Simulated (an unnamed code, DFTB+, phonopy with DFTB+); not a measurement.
## HfO2 (P4_2/mnm): cheap methods against DFT phonons

Wanted: phonons of HfO2 (P4_2/mnm) from tight binding beside DFT, with their cost.

Main program and level: unnamed code; DFT LDA, scalar-relativistic, plane waves, PAW (first level).

### Step 1. Starting point

The structure is tetragonal, space group P4_2/mnm (No. 136). The conventional cell has a = 4.814 Å, b = 4.814 Å, c = 3.205 Å, α = 90.00°, β = 90.00°, γ = 90.00°. Nearest to Hf lie 6 O at 2.08 Å. Nearest to O lie 3 Hf at 2.08 Å. Farther neighbours and most contacts between anions are not listed.

### Step 2. A probe with smearing

A cheap run with smearing and empty bands tells whether the crystal has a gap, which sets the smearing width and the k meshes later on.

Contents of input.yaml:

```yaml
crystal:
  lattice:
    - [4.81353299, 0.0, 0.0]
    - [0.0, 4.81353299, 0.0]
    - [0.0, 0.0, 3.20541541]
  atoms:
    - { symbol: Hf, position: [0.0, 0.0, 0.0] }
    - { symbol: Hf, position: [0.5, 0.5, 0.5] }
    - { symbol: O, position: [0.19495512, 0.80504488, 0.5] }
    - { symbol: O, position: [0.30504488, 0.30504488, 0.0] }
    - { symbol: O, position: [0.69495512, 0.69495512, 0.0] }
    - { symbol: O, position: [0.80504488, 0.19495512, 0.5] }
kpoints:
  mp_grid: { grid: [4, 4, 6] }
hamiltonian:
  xc: lda
scf:
  occupations: { method: gaussian, width: 0.1 }
output:
  forces: true
  stress: true
  eigenvalues: true
```

Run with:

```
$ dft run input.yaml --threads 2 --pin off --max-ram 5120MiB --backend cpu --events-out ev --progress --plain --runs-dir out
```

Numbers of over 12 decimals in the logs are rounded to 6 here.

What it wrote:

```text
Engine: dft, x86_64-unknown-linux-gnu
Pseudopotentials: kind: paw
Pseudopotential: Hf, paw, valence charge 26, recommended cutoff 420 eV (normal), Hf.paw
Pseudopotential: O, paw, valence charge 6, recommended cutoff 420 eV (normal), O.paw
Functional definition: SPW92
  exchange = slater_x
  correlation = pw_c
Crystal: 6 atoms, lattice volume = 74.270 Å³
Basis set: ecut = 420 eV, 1439 PW (Γ)
Bands: 46, of which v1, the nominal top of the filled ones, is band 38 counted from 1 (37 counted from 0)
Symmetry: 16 space group operations
Space group: P42/mnm (ITA 136), of the structure as read, at distance tolerance 4.2e-5 Å
k-points: 24 of 96
Non-local potential: Hf, projectors of the file, l = 0: 3, l = 1: 2, l = 2: 2, l = 3: 3
Non-local potential: O, projectors of the file, l = 0: 2, l = 1: 2, l = 2: 1
PAW form: soft (Blöchl's): semilocal exchange-correlation on the pseudo side does not see the compensation charge
[...]
atom   2  Hf     0.00000000     0.00000000     0.00000000
  atom   3  O     -0.02545876     0.02545876     0.00000000
  atom   4  O      0.02545876     0.02545876     0.00000000
  atom   5  O     -0.02545876    -0.02545876     0.00000000
  atom   6  O      0.02545876    -0.02545876     0.00000000
  max |Σ_I F_I| component: 1.39e-17 eV/Å
--- Stress (GPa, compression-positive) ---
       -3.462668       0.000000       0.000000
        0.000000      -3.462668       0.000000
        0.000000       0.000000      -4.714070
  P = ⅓ Tr σ = -3.8798 GPa (-38.798 kbar)
--- Band table (eV; the first three rows and the last of 24) ---
  k-point 0: bands = [... 34 lower, 11.6254, 11.8747, 11.8747, 12.2677, 16.0908, 16.2704, 17.4002, 17.7724, ... 3 higher]
  k-point 1: bands = [... 34 lower, 10.7439, 11.5305, 11.5305, 12.0704, 16.6315, 17.0586, 17.2154, 17.7310, ... 3 higher]
  k-point 2: bands = [... 34 lower, 10.7012, 11.2039, 11.2039, 11.3276, 17.1825, 17.5094, 18.0229, 18.0229, ... 3 higher]
  k-point 23: bands = [... 34 lower, 11.1775, 11.1775, 11.8008, 11.8008, 17.2936, 17.2936, 18.0471, 18.0471, ... 3 higher]
[key lines of the parts left out:]
SCF converged after 7 iterations
Free energy (F): -33185.855578 eV
Fermi energy:    14.179238 eV
```

The job ended after 1.2 s (2 threads of AMD EPYC 9R45, shared host; peak memory 0.42 GiB).

Numbers from this step:

```
pressure          : -3.880 GPa
gap on the k-mesh : 3.823 eV
volume per atom   : 12.38 Å³
```

A gap of 3.8 eV opens on this mesh, so the crystal is taken as an insulator; the start stands at -3.9 GPa.

### Step 3. Relaxation

Harmonic phonons need atoms free of forces, and the cell at zero pressure is wanted, so the reference level first brings cell and atoms to rest.

input.yaml, as its differences from that of step 2:

```diff
@@ -17,3 +17,3 @@
 scf:
-  occupations: { method: gaussian, width: 0.1 }
+  occupations: { method: gaussian, width: 0.02 }
 output:
@@ -22 +22,10 @@
   eigenvalues: true
+  write_density: true
+  write_potential: true
+  elf: true
+  volumetric_format: npy
+relax:
+  adjacent_minimum: "off"
+  f_tol: 0.005
+  max_steps: 80
+  cell: { stress_tol: 0.05 }
```

What it wrote:

```text
[...]
Crystal: 6 atoms, lattice volume = 74.270 Å³
Basis set: ecut = 420 eV, 1439 PW (Γ)
Bands: 46, of which v1, the nominal top of the filled ones, is band 38 counted from 1 (37 counted from 0)
Symmetry: 16 space group operations
[...]
k-points: 24 of 96
[...]
SCF iter   1: F=—  HF=-33185.912586 eV  |F-HF|=—  |Δ(HF+E_count)|=         —  Δρ=1.83e-2  dr2=2.25e-1  ethr=1.77e-3  ⟨swp⟩=5.9  Hψ=3558  notcnv=0
[...]
SCF iter   7: F=-33185.855578 eV  HF=-33185.855578 eV  |F-HF|=1.02e-8  |Δ(HF+E_count)|=   6.35e-7  Δρ=6.75e-6  dr2=5.33e-8  ethr=1.32e-10  ⟨swp⟩=11.5  Hψ=8370  notcnv=0
SCF 1 converged in 7 iterations: F = -33185.855578 eV  dr2 = 5.33e-8
[...]
relax step   1: F+E_penalty+E_count = -33185.85557802 eV  Δ(F+E_penalty+E_count) = +0.000e0 eV  max|allowed force component| = 2.546e-2 eV/Å  Δτ_max = 0.0000 Å  P = -3.880 GPa  Ω = 74.270 Å³  (7 SCF iters, dr2 threshold 1.00e-7 eV, accepted)
[...]
relax step   2: F+E_penalty+E_count = -33185.87747621 eV  Δ(F+E_penalty+E_count) = -2.190e-2 eV  max|allowed force component| = 6.050e-3 eV/Å  Δτ_max = 0.0023 Å  P = +0.929 GPa  Ω = 72.852 Å³  energy of the carried Pulay correction = +8.452e-3 eV  (8 SCF iters, dr2 threshold 6.00e-7 eV, accepted)
[...]
relax step   4: F+E_penalty+E_count = -33185.87689366 eV  Δ(F+E_penalty+E_count) = +1.094e-5 eV  max|allowed force component| = 6.203e-3 eV/Å  Δτ_max = 0.0011 Å  P = -0.014 GPa  Ω = 73.106 Å³  energy of the carried Pulay correction = +6.924e-3 eV  (4 SCF iters, dr2 threshold 4.95e-8 eV, accepted)
[...]
relax step   6: F+E_penalty+E_count = -33185.87015723 eV  Δ(F+E_penalty+E_count) = +6.740e-3 eV  max|allowed force component| = 7.592e-7 eV/Å  Δτ_max = 0.0000 Å  P = -0.152 GPa  Ω = 73.107 Å³  stress off target by 1.53e-1 GPa  SCF on the basis re-selected at this cell (its energy is not comparable with the rows above)  (6 SCF iters)
[...]
relax step   8: F+E_penalty+E_count = -33185.87008961 eV  Δ(F+E_penalty+E_count) = +3.620e-4 eV  max|allowed force component| = 1.013e-5 eV/Å  Δτ_max = 0.0000 Å  P = -0.007 GPa  Ω = 73.061 Å³  stress off target by 6.85e-3 GPa  SCF on the basis re-selected at this cell (its energy is not comparable with the rows above)  (6 SCF iters)
[...]
SCF converged after 6 iterations
Free energy (F): -33185.870090 eV
[...]
Internal energy: -33185.870090 eV  (E = F + TS)
E sigma→0 (E₀):  -33185.870090 eV
Fermi energy:    14.483130 eV
[...]
--- Forces (eV/Å), atoms counted from 1 ---
  atom   1  Hf     0.00000000     0.00000000     0.00000000
  atom   2  Hf    -0.00000000     0.00000000     0.00000000
  atom   3  O     -0.00001013     0.00001013    -0.00000000
  atom   4  O      0.00001013     0.00001013    -0.00000000
  atom   5  O     -0.00001013    -0.00001013     0.00000000
  atom   6  O      0.00001013    -0.00001013     0.00000000
  max |Σ_I F_I| component: 1.30e-18 eV/Å
--- Stress (GPa, compression-positive) ---
       -0.006848       0.000000       0.000000
        0.000000      -0.006848       0.000000
        0.000000       0.000000      -0.006727
  P = ⅓ Tr σ = -0.0068 GPa (-0.068 kbar)
--- Band table (eV; the first three rows and the last of 24) ---
  k-point 0: bands = [... 34 lower, 11.9177, 12.1606, 12.1606, 12.5447, 16.4216, 16.6048, 17.7570, 18.1421, ... 4 higher]
  k-point 1: bands = [... 34 lower, 11.0151, 11.8166, 11.8166, 12.3431, 16.9751, 17.4079, 17.5665, 18.0945, ... 4 higher]
  k-point 2: bands = [... 34 lower, 10.9664, 11.4945, 11.4945, 11.5817, 17.5336, 17.8770, 18.3898, 18.3898, ... 4 higher]
  k-point 23: bands = [... 34 lower, 11.4311, 11.4311, 12.0892, 12.0892, 17.6431, 17.6431, 18.4115, 18.4115, ... 4 higher]
--- Relaxed structure (6 steps of the walk, 6 accepted, 2 SCFs on fresh bases) ---
  F+E_penalty+E_count = -33185.87008961 eV   max|allowed force component| = 1.013e-5 eV/Å   (the final SCF, on the basis selected at the relaxed cell)
  cell:  # Å, volume = 73.0614 Å³
    - [4.788812, 0, 0.0]
    - [0, 4.788812, 0.0]
    - [0.0, 0.0, 3.185901]
  atoms:
    - { symbol: Hf, position: [0, 0, 0.0] }
    - { symbol: Hf, position: [0.500000, 0.500000, 0.5] }
    - { symbol: O, position: [0.195106, 0.804894, 0.5] }
    - { symbol: O, position: [0.304894, 0.304894, 0.0] }
    - { symbol: O, position: [0.695106, 0.695106, 0.0] }
    - { symbol: O, position: [0.804894, 0.195106, 0.5] }
```

Run time: 6.7 s. Hardware: 2 threads; peak memory 0.47 GiB.

Relaxation path:

```
step  energy less that of the first step (eV)  largest force component (eV/Å)  pressure (GPa)  volume (Å³)
   1                                   0.0000                          0.0255           -3.88        74.27
   2                                  -0.0219                          0.0060            0.93        72.85
   3                                  -0.0213                          0.0086            0.01        73.10
   4                                  -0.0213                          0.0062           -0.01        73.11
   5                                  -0.0213                          0.0000            0.00        73.11
  6*                                  -0.0146                          0.0000           -0.15        73.11
   7                                  -0.0149                          0.0001            0.00        73.06
  8*                                  -0.0145                          0.0000           -0.01        73.06
```

Relaxation steps marked * repeat the geometry before them on a plane-wave basis chosen anew for their cell, so energy and pressure can jump there.

Forces are held to the 16 operations that the run works with; a distortion that breaks them can't arise in this run.

```
conventional cell, symmetrised  before  after  change
                         a (Å)   4.814  4.789  -0.5 %
                         b (Å)   4.814  4.789  -0.5 %
                         c (Å)   3.205  3.186  -0.6 %
              volume (Å³/atom)   12.38  12.18  -1.6 %
```

Final coordinates:

```cif
data_structure
_symmetry_space_group_name_H-M 'P 1'
_symmetry_Int_Tables_number 1
_cell_length_a 4.7888
_cell_length_b 4.7888
_cell_length_c 3.1859
_cell_angle_alpha 90.000
_cell_angle_beta 90.000
_cell_angle_gamma 90.000
_cell_volume 73.06
loop_
_atom_site_label
_atom_site_type_symbol
_atom_site_fract_x
_atom_site_fract_y
_atom_site_fract_z
_atom_site_occupancy
Hf1 Hf 0.00000 0.00000 0.00000 1
Hf2 Hf 0.50000 0.50000 0.50000 1
O3 O 0.19511 0.80489 0.50000 1
O4 O 0.30489 0.30489 0.00000 1
O5 O 0.69511 0.69511 0.00000 1
O6 O 0.80489 0.19511 0.50000 1
```

Numbers from this step:

| Quantity | Value |
| --- | --- |
| pressure | -0.006807 GPa |
| gap on the k-mesh | 3.877 eV |
| volume per atom | 12.18 Å³ |

### Step 4. Tight relaxation

Linear response wants forces and stress near zero, so the relaxation is tightened. Mesh or smearing change with it, which can move the cell a little.

Contents of input.yaml:

```yaml
crystal:
  lattice:
    - [4.7888119655, 0.0, 0.0]
    - [0.0, 4.7888119655, 0.0]
    - [0.0, 0.0, 3.1859007158]
  atoms:
    - { symbol: Hf, position: [0.0, 0.0, 0.0] }
    - { symbol: Hf, position: [0.5, 0.5, 0.5] }
    - { symbol: O, position: [0.1951062554, 0.8048937446, 0.5] }
    - { symbol: O, position: [0.3048937446, 0.3048937446, 0.0] }
    - { symbol: O, position: [0.6951062554, 0.6951062554, 0.0] }
    - { symbol: O, position: [0.8048937446, 0.1951062554, 0.5] }
kpoints:
  mp_grid: { grid: [4, 4, 8] }
hamiltonian:
  xc: lda
scf:
  occupations: { method: fixed }
output:
  forces: true
  stress: true
  eigenvalues: true
relax:
  adjacent_minimum: "off"
  f_tol: 0.001
  max_steps: 60
  cell: { stress_tol: 0.01 }
```

What it wrote:

```text
[...]
Crystal: 6 atoms, lattice volume = 73.061 Å³
Basis set: ecut = 420 eV, 1431 PW (Γ)
Bands: 46, of which v1, the nominal top of the filled ones, is band 38 counted from 1 (37 counted from 0)
Symmetry: 16 space group operations
[...]
k-points: 30 of 128
[...]
SCF iter   1: F=—  HF=-33185.927821 eV  |F-HF|=—  |Δ(HF+E_count)|=         —  Δρ=1.84e-2  dr2=2.23e-1  ethr=1.77e-3  ⟨swp⟩=3.5  Hψ=3960  notcnv=0  defer=99
[...]
SCF iter   7: F=-33185.870778 eV  HF=-33185.870778 eV  |F-HF|=6.92e-9  |Δ(HF+E_count)|=   7.32e-7  Δρ=6.47e-6  dr2=4.96e-8  ethr=1.32e-10  ⟨swp⟩=10.0  Hψ=7508  notcnv=0
SCF 1 converged in 7 iterations: F = -33185.870778 eV  dr2 = 4.96e-8
[...]
relax step   1: F+E_penalty+E_count = -33185.87077803 eV  Δ(F+E_penalty+E_count) = +0.000e0 eV  max|allowed force component| = 1.826e-4 eV/Å  Δτ_max = 0.0000 Å  P = -0.007 GPa  Ω = 73.061 Å³  (7 SCF iters, dr2 threshold 1.00e-7 eV, accepted)
[...]
relax step   2: F+E_penalty+E_count = -33185.87078961 eV  Δ(F+E_penalty+E_count) = -1.158e-5 eV  max|allowed force component| = 3.112e-4 eV/Å  Δτ_max = 0.0000 Å  P = +0.001 GPa  Ω = 73.059 Å³  energy of the carried Pulay correction = +1.151e-5 eV  (5 SCF iters, dr2 threshold 5.38e-10 eV, accepted)
[...]
relax step   3: F+E_penalty+E_count = -33185.87078961 eV  Δ(F+E_penalty+E_count) = -8.731e-11 eV  max|allowed force component| = 3.147e-4 eV/Å  Δτ_max = 0.0000 Å  P = +0.001 GPa  Ω = 73.059 Å³  stress off target by 3.59e-3 GPa  SCF on the basis re-selected at this cell (its energy is not comparable with the rows above)  (6 SCF iters)
basis re-selected at this cell: Δ(F+E_penalty+E_count) = -8.731e-11 eV, ΔP = -0.000 GPa vs the last step (what re-selecting the basis moved, of the pressure what is left beyond the Pulay correction that the steps carried, after the strain that the cell walked since its last selection, with what the two solves' SCF thresholds leave and, on support functions, any second-order correction that the steps lacked; it is no  [...]
SCF converged after 6 iterations
Free energy (F): -33185.870790 eV
[...]
Internal energy: -33185.870790 eV  (E = F + TS)
E sigma→0 (E₀):  -33185.870790 eV
Fermi energy:    12.544981 eV
[...]
--- Forces (eV/Å), atoms counted from 1 ---
  atom   1  Hf     0.00000000    -0.00000000    -0.00000000
  atom   2  Hf    -0.00000000    -0.00000000    -0.00000000
  atom   3  O     -0.00031473     0.00031473    -0.00000000
  atom   4  O      0.00031473     0.00031473    -0.00000000
  atom   5  O     -0.00031473    -0.00031473     0.00000000
  atom   6  O      0.00031473    -0.00031473     0.00000000
  max |Σ_I F_I| component: 3.04e-18 eV/Å
--- Stress (GPa, compression-positive) ---
       -0.000119       0.000000       0.000000
        0.000000      -0.000119       0.000000
        0.000000       0.000000       0.003585
  P = ⅓ Tr σ = 0.0011 GPa (0.011 kbar)
--- Band table (eV; the first three rows and the last of 30) ---
  k-point 0: bands = [... 34 lower, 11.9180, 12.1608, 12.1608, 12.5450, 16.4219, 16.6055, 17.7576, 18.1429, ... 4 higher]
  k-point 1: bands = [... 34 lower, 11.3417, 11.9589, 11.9589, 12.4366, 16.7643, 17.1105, 17.6349, 18.0930, ... 4 higher]
  k-point 2: bands = [... 34 lower, 11.1832, 11.5075, 11.5075, 12.0428, 17.4293, 17.4785, 18.0211, 18.1933, ... 4 higher]
  k-point 29: bands = [... 34 lower, 11.4313, 11.4313, 12.0895, 12.0895, 17.6437, 17.6437, 18.4117, 18.4117, ... 4 higher]
--- Relaxed structure (2 steps of the walk, 2 accepted, 1 SCFs on fresh bases) ---
[...]
cell:  # Å, volume = 73.0594 Å³
    - [4.788853, 0.0, 0.0]
    - [0.0, 4.788853, 0.0]
    - [0.0, 0.0, 3.185760]
  atoms:
    - { symbol: Hf, position: [0, 0, 0.0] }
    - { symbol: Hf, position: [0.500000, 0.500000, 0.5] }
    - { symbol: O, position: [0.195110, 0.804890, 0.5] }
    - { symbol: O, position: [0.304890, 0.304890, 0.0] }
    - { symbol: O, position: [0.695110, 0.695110, 0.0] }
    - { symbol: O, position: [0.804890, 0.195110, 0.5] }
```

Run time: 2.8 s. Hardware: 2 threads; peak memory 0.47 GiB; 5.4 s of CPU time.

Little changed from the start: no atom moved by 0.005 Å and no cell edge by 0.1 %.

Worked out from the results:

```yaml
pressure: 0.001116 GPa
```

The pressure is down to 0.001 GPa, small enough for phonons.

[end of part 1 of 4]

[Host names and launcher messages were left out of these logs when they were recorded.]

[Logs are printed without paths, hosts, clocks, repeated set-up lines and the standing remarks that a program may print on its own settings, such as how far it seeks lower states.]

[Hosts, paths, dates, database ids (printed as entryN), source tags and the programs' standing remarks are cut or masked in the printed files.]
